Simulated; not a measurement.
# G0W0 on several functionals: NaTaO3 (Pnma)

How much of the starting functional survives in the G0W0 gap of NaTaO3 (Pnma)?

Main program and level: unnamed code; G0W0 on several functionals, plane waves, PAW.

In doubt: masses and optical values from hybrid runs of this build are listed as unsure (steps 3, 4), which bears on the screening that GW takes from such a start.

## 1. Starting point

Symmetry: Pnma, No. 62, orthorhombic system. Conventional cell: a = 5.521 Å, b = 7.789 Å, c = 5.477 Å, α = 90.00°, β = 90.00°, γ = 90.00°. Nearest to Na lie 9 O at 2.42 to 2.94 Å. Ta has 6 O at 1.98 Å nearest. Nearest to O lie 2 Ta at 1.98 Å and 3 Na at 2.42 to 2.94 Å. O has 2 Ta at 1.98 Å and 3 Na at 2.43 to 2.74 Å nearest. Farther neighbours and most contacts between anions are not listed.

The cell and positions come from the Crystallography Open Database and are kept as given unless a step says otherwise. Spin-orbit coupling is left out unless a step names it. The default PAW set here is soft_2. Its files were made with PBE.

## 2. G0W0 on LDA

Now the one-shot GW correction: screening in the RPA, then the self-energy of the levels asked for.

This step: G0W0 on LDA, plane waves, PAW.

Input file input.yaml:

```yaml
crystal:
  lattice:
    - [5.5212, 0.0, 0.0]
    - [0.0, 7.789, 0.0]
    - [0.0, 0.0, 5.4768]
  atoms:
    - { symbol: Na, position: [0.518, 0.25, 0.0023] }
    - { symbol: Na, position: [0.482, 0.75, 0.9977] }
    - { symbol: Na, position: [0.982, 0.75, 0.5023] }
    - { symbol: Na, position: [0.018, 0.25, 0.4977] }
    - { symbol: Ta, position: [0.0, 0.0, 0.0] }
    - { symbol: Ta, position: [0.0, 0.5, 0.0] }
    - { symbol: Ta, position: [0.5, 0.0, 0.5] }
    - { symbol: Ta, position: [0.5, 0.5, 0.5] }
    - { symbol: O, position: [0.9899, 0.25, 0.9384] }
    - { symbol: O, position: [0.0101, 0.75, 0.0616] }
    - { symbol: O, position: [0.5101, 0.75, 0.4384] }
    - { symbol: O, position: [0.4899, 0.25, 0.5616] }
    - { symbol: O, position: [0.2845, 0.031, 0.2143] }
    - { symbol: O, position: [0.7155, 0.531, 0.7857] }
    - { symbol: O, position: [0.2155, 0.969, 0.7143] }
    - { symbol: O, position: [0.7845, 0.469, 0.2857] }
    - { symbol: O, position: [0.7155, 0.969, 0.7857] }
    - { symbol: O, position: [0.2845, 0.469, 0.2143] }
    - { symbol: O, position: [0.7845, 0.031, 0.2857] }
    - { symbol: O, position: [0.2155, 0.531, 0.7143] }
kpoints:
  mp_grid: { grid: [2, 2, 2] }
hamiltonian:
  xc: lda
scf:
  occupations: { method: fixed }
gw:
  n_empty_bands: 456
  ecut_chi: 90
  qp_bands: [v4, c4]
  qp_kpoints: band_edges
  screening: { model: contour_deformation }
```

Launch:

```
dft run input.yaml --threads 24 --pin off --max-ram 82944MiB --backend cuda --events-out ev --progress --plain --runs-dir out --devices 1 --max-vram 78GiB
```

Numbers of over 12 decimals in the logs are rounded to 6 here.

Output:

```text
GPUs: using 1 of 1 available (devices: 1).
Engine: dft, aarch64-unknown-linux-gnu
Pseudopotentials: kind: paw
Pseudopotential: Na, paw, valence charge 9, recommended cutoff 420 eV (normal), Na.paw
Pseudopotential: Ta, paw, valence charge 13, recommended cutoff 420 eV (normal), Ta.paw
Pseudopotential: O, paw, valence charge 6, recommended cutoff 420 eV (normal), O.paw
Functional definition: SPW92
  exchange = slater_x
  correlation = pw_c
[...]
Crystal: 20 atoms, lattice volume = 235.528 Å³
Basis set: ecut = 420 eV, 4555 PW (Γ)
Bands: 100, of which v1, the nominal top of the filled ones, is band 80 counted from 1 (79 counted from 0)
Symmetry: 8 space group operations
Space group: Pnma (ITA 62), of the structure as read, at distance tolerance 6.2e-5 Å
k-points: 8
Non-local potential: Na, projectors of the file, l = 0: 3, l = 1: 2, l = 2: 1
Non-local potential: Ta, projectors of the file, l = 0: 3, l = 1: 2, l = 2: 2, l = 3: 1
Non-local potential: O, projectors of the file, l = 0: 2, l = 1: 2, l = 2: 1
PAW form: soft (Blöchl's): semilocal exchange-correlation on the pseudo side does not see the compensation charge
PAW frozen core: Na, regenerated for the run's functional, and the local potential with it (the file was generated under x = pbe(κ = 0.804, μ = 0.219515), c = pbe(β = 0.066725))
PAW frozen core: Ta, regenerated for the run's functional, and the local potential with it (the file was generated under x = pbe(κ = 0.804, μ = 0.219515), c = pbe(β = 0.066725))
PAW frozen core: O, regenerated for the run's functional, and the local potential with it (the file was generated under x = pbe(κ = 0.804, μ = 0.219515), c = pbe(β = 0.066725))
PAW one-centre angular grid: Na, 110 points (default); XC on 64 Gauss nodes
PAW one-centre angular grid: Ta, 590 points (default); XC on 64 Gauss nodes
PAW one-centre angular grid: O, 110 points (default); XC on 64 Gauss nodes
Initial density: superposition of atomic densities (neutral atoms: chi_scale 0, normalization atom), corrected by the library's trained network
Initial wavefunctions: pseudopotential atomic-orbital guess
[...]
Functional: x = slater, c = lda
SCF iter   1: F=—  HF=-51284.005589 eV  |F-HF|=—  |Δ(HF+E_count)|=         —  Δρ=1.86e-2  dr2=7.44e-1  ethr=1.77e-3  ⟨swp⟩=4.6  Hψ=2744  notcnv=0  defer=134
preconditioner: auto → Resta (q_TF=auto, 2.558 Å⁻¹)  ε∞=4.1  [insulator: Δε(μ)=2.254 eV  Ē_g=15.074 eV  n_scr=62 (ndim 8)  ℏωp=26.5 eV  f_vac=0.021  ε∞_Penn≈4.1]
SCF iter   2: F=—  HF=-51283.823895 eV  |F-HF|=—  |Δ(HF+E_count)|=   1.82e-1  Δρ=5.86e-3  dr2=4.02e-2  ethr=4.65e-4  ⟨swp⟩=2.0  Hψ=1271  notcnv=0  defer=134
SCF iter   3: F=—  HF=-51283.812680 eV  |F-HF|=—  |Δ(HF+E_count)|=   1.12e-2  Δρ=2.12e-3  dr2=6.76e-3  ethr=2.52e-5  ⟨swp⟩=2.0  Hψ=1097  notcnv=0  defer=138
SCF iter   4: F=—  HF=-51283.810768 eV  |F-HF|=—  |Δ(HF+E_count)|=   1.91e-3  Δρ=5.42e-4  dr2=5.55e-4  ethr=4.22e-6  ⟨swp⟩=2.2  Hψ=1029  notcnv=0  defer=140
SCF iter   5: F=—  HF=-51283.810664 eV  |F-HF|=—  |Δ(HF+E_count)|=   1.04e-4  Δρ=2.17e-4  dr2=9.86e-5  ethr=3.47e-7  ⟨swp⟩=2.2  Hψ=1122  notcnv=0  defer=100
SCF iter   6: F=—  HF=-51283.810649 eV  |F-HF|=—  |Δ(HF+E_count)|=   1.57e-5  Δρ=7.96e-5  dr2=1.50e-5  ethr=6.16e-8  ⟨swp⟩=2.0  Hψ=1074  notcnv=0  defer=100
SCF iter   7: F=—  HF=-51283.810646 eV  |F-HF|=—  |Δ(HF+E_count)|=   2.16e-6  Δρ=1.83e-5  dr2=9.81e-7  ethr=9.40e-9  ⟨swp⟩=2.1  Hψ=1038  notcnv=0  defer=100
SCF iter   8: F=-51283.810646 eV  HF=-51283.810646 eV  |F-HF|=6.48e-9  |Δ(HF+E_count)|=   2.28e-7  Δρ=2.21e-6  dr2=1.58e-8  ethr=6.25e-11  ⟨swp⟩=10.9  Hψ=3271  notcnv=0
SCF 1 converged in 8 iterations: F = -51283.810646 eV  dr2 = 1.58e-8
  greatest PAW one-centre occupation: 1.000 electrons in one spin orbital (limit 2), on the Ta atom at site 7 (counted from 0), in its partial waves of l = 0
[...]
NSCF: frozen V_eff on 8 k-points
[...]
SCF converged after 8 iterations
[...]
0    84     10.2408   -12.9687    -4.8020   -19.0141  0.7880    11.5116    11.4843  root
     1    77      7.0684   -25.6056     4.8841   -20.4601  0.7270     6.8055     6.8069  root
     1    78      7.0684   -25.6056     4.8841   -20.4601  0.7270     6.8055     6.8069  root
     1    79      7.2104   -25.5550     4.8058   -20.5261  0.7284     6.9863     6.9873  root
     1    80      7.2104   -25.5550     4.8058   -20.5261  0.7284     6.9863     6.9873  root
     1    81     11.5365   -14.5195    -4.5240   -20.3236  0.7708    12.8482    12.8167  root
     1    82     11.5365   -14.5195    -4.5240   -20.3236  0.7708    12.8482    12.8167  root
     1    83     11.5655   -14.6885    -4.4582   -20.4261  0.7694    12.8764    12.8450  root
     1    84     11.5655   -14.6885    -4.4582   -20.4261  0.7694    12.8764    12.8450  root
     2    77      7.1071   -25.4153     4.7750   -20.4118  0.7282     6.8775     6.8785  root
     2    78      7.1071   -25.4153     4.7750   -20.4118  0.7282     6.8775     6.8785  root
     2    79      7.4640   -25.9292     4.8831   -20.8319  0.7295     7.2489     7.2498  root
     2    80      7.4640   -25.9292     4.8831   -20.8319  0.7295     7.2489     7.2498  root
     2    81     10.1837   -12.8632    -4.8070   -18.9125  0.7877    11.4535    11.4259  root
     2    82     10.1837   -12.8632    -4.8070   -18.9125  0.7877    11.4535    11.4259  root
     2    83     11.4555   -14.3898    -4.4768   -20.1301  0.7713    12.7507    12.7190  root
     2    84     11.4555   -14.3898    -4.4768   -20.1301  0.7713    12.7507    12.7190  root
     3    77      7.1510   -25.7144     4.8699   -20.6011  0.7276     6.9065     6.9076  root
     3    78      7.1510   -25.7144     4.8699   -20.6011  0.7276     6.9065     6.9076  root
     3    79      7.1749   -25.6198     4.8042   -20.5909  0.7282     6.9492     6.9502  root
     3    80      7.1749   -25.6198     4.8042   -20.5909  0.7282     6.9492     6.9502  root
     3    81     12.1552   -13.5876    -4.9489   -19.8205  0.7684    13.4742    13.4391  root
     3    82     12.1552   -13.5876    -4.9489   -19.8205  0.7684    13.4742    13.4391  root
     3    83     12.1572   -13.5973    -4.9505   -19.8323  0.7683    13.4768    13.4418  root
[...]
7    77      7.1045   -25.4871     4.8031   -20.4530  0.7281     6.8725     6.8735  root
     7    78      7.1045   -25.4871     4.8031   -20.4530  0.7281     6.8725     6.8735  root
     7    79      7.1045   -25.4871     4.8031   -20.4530  0.7281     6.8725     6.8735  root
     7    80      7.1045   -25.4871     4.8031   -20.4530  0.7281     6.8725     6.8735  root
     7    81     11.5375   -14.6029    -4.5148   -20.3941  0.7692    12.8460    12.8138  root
     7    82     11.5375   -14.6029    -4.5148   -20.3941  0.7692    12.8460    12.8138  root
     7    83     11.5375   -14.6029    -4.5148   -20.3941  0.7692    12.8460    12.8138  root
     7    84     11.5375   -14.6029    -4.5148   -20.3941  0.7692    12.8460    12.8138  root
```

Wall time 5 s (1 × NVIDIA GB200 (shared by 2 runs) with 24 threads of Arm Neoverse V2, shared host); peak memory 1.7 GiB.

The column dr2 measures how far the density is from self-consistency, as an energy; F and HF (Harris–Foulkes) agree once it is small.

Numbers from this step:

```yaml
bands_summed: 536
rpa_eps_infinity_on_this_mesh_eigenvalues: 5.661, 6.187, 6.473
plane_waves_in_the_screening_matrix: 477
q_points_in_the_mesh: 8
g0w0_gap_on_the_mesh: 3.935 eV
k_of_the_valence_top: 0, 0, 0
k_of_the_conduction_bottom: 0, 0, 0
starting_gap_on_the_mesh: 2.554 eV
z_at_the_valence_top: 0.7306
z_at_the_conduction_bottom: 0.7906
least_direct_g0w0_gap_on_the_computed_points: 3.935 eV
```

The gap on the mesh goes from 2.55 eV to 3.94 eV, a correction of +1.38 eV. Between the two edge states, bare exchange in place of the xc potential would open the gap by 10.74 eV, and correlation takes back 9.36 eV.

## 3. G0W0 on HSE06

The same correction from a different start measures what one shot leaves open.

This step: G0W0 on HSE06, plane waves, PAW.

Edit input.yaml of step 2 so:

```diff
@@ -29,3 +29,3 @@
 hamiltonian:
-  xc: lda
+  xc: hse06
 scf:
```

Output:

```text
exact exchange: scf.exx.singularity resolves to wigner_seitz, which cuts the screened interaction at the faces of the exchange supercell's Wigner-Seitz cell, so that each pair interacts once, at the shortest of its separations (the periodic images that this leaves out come, for a point-like exchange hole, to about 0.002 eV on a filled level). The cut falls within the interaction's reach, and what an exchange supercel [...]
GPUs: using 1 of 1 available (devices: 1).
[...]
davidson cushion auto → on  (no smearing: the cushion is to keep the highest requested band from converging to the state above it; pin scf.eigensolver.cushion to override)
[...]
Crystal: 20 atoms, lattice volume = 235.528 Å³
Basis set: ecut = 420 eV, 4555 PW (Γ)
Bands: 100, of which v1, the nominal top of the filled ones, is band 80 counted from 1 (79 counted from 0)
[... 1 set-up line as in the run before ...]
[...]
k-points: 8
[...]
SCF iter   1: F=—  HF=-52506.851792 eV  |F-HF|=—  |Δ(HF+E_count)|=         —  Δρ=4.76e-3  dr2=6.33e-2  ethr=1.77e-3  ⟨swp⟩=6.4  Hψ=3424  notcnv=0
[...]
hybrid outer 1: dexx = +6.616e-2 eV, tail = 1.89e-4 eV
[...]
SCF 3 converged in 4 iterations: F = -52507.779158 eV  dr2 = 7.58e-8
[...]
hybrid outer 2: dexx = +2.831e-6 eV, tail = 2.01e-7 eV, Δε = 3.51e-3 eV (about 1.53e-4 eV left of the loop's levels)
[...]
0    84     11.1155   -12.6007    -4.4541   -17.7250  0.8233    11.7900    11.7857  root
     1    77      6.3096   -25.7371     4.4610   -21.5128  0.7721     6.5456     6.5463  root
     1    78      6.3096   -25.7371     4.4610   -21.5128  0.7721     6.5456     6.5463  root
     1    79      6.4810   -25.7301     4.4175   -21.5786  0.7729     6.7462     6.7471  root
     1    80      6.4810   -25.7301     4.4175   -21.5786  0.7729     6.7462     6.7471  root
     1    81     12.4240   -13.9520    -4.2519   -18.9780  0.8109    13.2043    13.1980  root
     1    82     12.4240   -13.9520    -4.2519   -18.9780  0.8109    13.2043    13.1980  root
     1    83     12.4449   -14.0869    -4.2018   -19.0752  0.8101    13.2380    13.2315  root
[...]
7    81     12.4216   -14.0226    -4.2467   -19.0476  0.8099    13.2064    13.1999  root
     7    82     12.4216   -14.0226    -4.2467   -19.0476  0.8099    13.2064    13.1999  root
     7    83     12.4216   -14.0226    -4.2467   -19.0476  0.8099    13.2064    13.1999  root
     7    84     12.4216   -14.0226    -4.2467   -19.0476  0.8099    13.2064    13.1999  root
```

It took 25 s on 1 × NVIDIA GB200 (shared by 2 runs) with 24 threads; peak memory 2.4 GiB; 76 s of CPU time.

Numbers from this step:

- bands summed: 536
- RPA ε∞ on this mesh (eigenvalues): 4.010, 4.193, 4.294
- plane waves in the screening matrix: 477
- q-points in the mesh: 8
- G0W0 gap on the mesh: 4.442 eV
- k of the valence top: 0, 0, 0
- k of the conduction bottom: 0, 0, 0
- starting gap on the mesh: 4.105 eV
- Z at the valence top: 0.7744
- Z at the conduction bottom: 0.8257
- least direct G0W0 gap on the computed points: 4.442 eV

Against the run with 2×2×2 mesh, 456 empty bands, screening to 90 eV on LDA, the gap moves by +0.51 eV, while the start moved by +1.55 eV.

## 4. G0W0 on PBE0

This step: G0W0 on PBE0, plane waves, PAW.

Edit input.yaml of step 3 so:

```diff
@@ -29,3 +29,3 @@
 hamiltonian:
-  xc: hse06
+  xc: pbe0
 scf:
```

Output:

```text
GPUs: using 1 of 1 available (devices: 1).
[...]
Crystal: 20 atoms, lattice volume = 235.528 Å³
Basis set: ecut = 420 eV, 4555 PW (Γ)
Bands: 100, of which v1, the nominal top of the filled ones, is band 80 counted from 1 (79 counted from 0)
[... 1 set-up line as in the run before ...]
[...]
k-points: 8
[...]
1    81     12.8014   -13.9168    -4.1267   -18.5548  0.8231    13.3149    13.3127  root
     1    82     12.8014   -13.9168    -4.1267   -18.5548  0.8231    13.3149    13.3127  root
     1    83     12.8227   -14.0530    -4.0772   -18.6537  0.8223    13.3486    13.3463  root
[...]
7    81     12.7994   -13.9884    -4.1209   -18.6255  0.8222    13.3179    13.3156  root
     7    82     12.7994   -13.9884    -4.1209   -18.6255  0.8222    13.3179    13.3156  root
     7    83     12.7994   -13.9884    -4.1209   -18.6255  0.8222    13.3179    13.3156  root
     7    84     12.7994   -13.9884    -4.1209   -18.6255  0.8222    13.3179    13.3156  root
```

Run time: 27 s. Hardware: 1 × NVIDIA GB200 (shared by 2 runs) with 24 threads; peak memory 2.4 GiB; 78 s of CPU time.

Numbers from this step:

| Quantity | Value |
| --- | --- |
| bands summed | 536 |
| RPA ε∞ on this mesh (eigenvalues) | 3.745, 3.891, 3.972 |
| plane waves in the screening matrix | 477 |
| G0W0 gap on the mesh | 4.677 eV |
| k of the valence top | 0, 0, 0 |
| k of the conduction bottom | 0, 0, 0 |
| starting gap on the mesh | 4.865 eV |
| least direct G0W0 gap on the computed points | 4.677 eV |

Against the run with 2×2×2 mesh, 456 empty bands, screening to 90 eV on HSE06, the gap moves by +0.24 eV, while the start moved by +0.76 eV.

## 5. The starts together

All on the 2×2×2 mesh with 456 empty bands and screening to 90 eV. Times are wall times on 1 × NVIDIA GB200 (shared by 2 runs) with 24 threads of Arm Neoverse V2, shared host, good to a factor of about two.

| start | starting gap (eV) | shift (eV) | G0W0 gap (eV) | RPA ε∞ (harmonic mean) | Z (valence, conduction) | time |
| --- | --- | --- | --- | --- | --- | --- |
| LDA | 2.55 | +1.38 | 3.94 | 6.09 | 0.73, 0.79 | 5 s |
| HSE06 | 4.10 | +0.34 | 4.44 | 4.16 | 0.77, 0.83 | 25 s |
| PBE0 | 4.86 | −0.19 | 4.68 | 3.87 | 0.79, 0.84 | 27 s |

How the two edges are built up, in eV (the quasiparticle level is the starting level plus Σx plus Σc less Vxc):

| run | edge | start | Σx | Σc | Vxc | Z | QP |
| --- | --- | --- | --- | --- | --- | --- | --- |
| LDA | valence top | 7.53 | -25.84 | 4.78 | -20.88 | 0.73 | 7.35 |
| LDA | conduction bottom | 10.08 | -13.02 | -4.58 | -18.80 | 0.79 | 11.28 |
| HSE06 | valence top | 6.82 | -26.00 | 4.41 | -21.91 | 0.77 | 7.13 |
| HSE06 | conduction bottom | 10.92 | -12.59 | -4.28 | -17.53 | 0.83 | 11.57 |
| PBE0 | valence top | 6.42 | -26.00 | 4.26 | -22.32 | 0.79 | 6.99 |
| PBE0 | conduction bottom | 11.28 | -12.57 | -4.17 | -17.12 | 0.84 | 11.67 |

For a hybrid start, Vxc holds its share of exact exchange.

## 6. Summary of results

```yaml
g0w0_lda: 3.94 eV (start 2.55 eV)
g0w0_hse06: 4.44 eV (start 4.10 eV)
g0w0_pbe0: 4.68 eV (start 4.86 eV)
known_limits: not at the basis limit; no spin-orbit coupling; coarse k mesh
```

In words: The starting gaps span 2.31 eV and the G0W0 gaps 0.74 eV. Between LDA and PBE0, 0.74 eV of the 2.31 eV survives, 32 %. PBE0 screens less than LDA (ε∞ 3.87 against 6.09). Of the 0.74 eV by which its G0W0 gap is higher, the correlation part gives +0.94 eV, and exchange with the one-particle terms, which follow the orbitals, −0.19 eV. On PBE0 the correction is negative: that start lies above its own G0W0 value. The smallest correction, −0.19 eV, is on PBE0, the start nearest to reproducing itself. Bands and cutoff are finite, so the gap is not at the basis limit. The miss can reach some tenths of an eV and take either sign; the mesh is an error of its own. The 2×2×2 mesh is coarse for this cell (its supercell is 11 Å along the shortest edge). The RPA ε∞ on it, from the LDA start, is 5.66, 6.19 and 6.47; such meshes misread the long-range screening, most where the gap is narrow. The program warns that the mesh is coarse for exact exchange, which bears on the hybrid start's gap. The many-body steps are scalar-relativistic: spin-orbit coupling is not in them.

[Paths, hosts, dates, memory and timing lines, banners, echoed tables and standing remarks are left out of the program output.]

[Logs are printed without paths, hosts, clocks, repeated set-up lines and the standing remarks that a program may print on its own settings, such as how far it seeks lower states.]

[Runs of the session that timed out or met a known fault of the program may be left out.]

[Cells called generated may have been cut or substituted from an entry of the Crystallography Open Database or the Materials Project.]

[Hosts, paths, dates, database ids (printed as entryN), source tags and the programs' standing remarks are cut or masked in the printed files.]
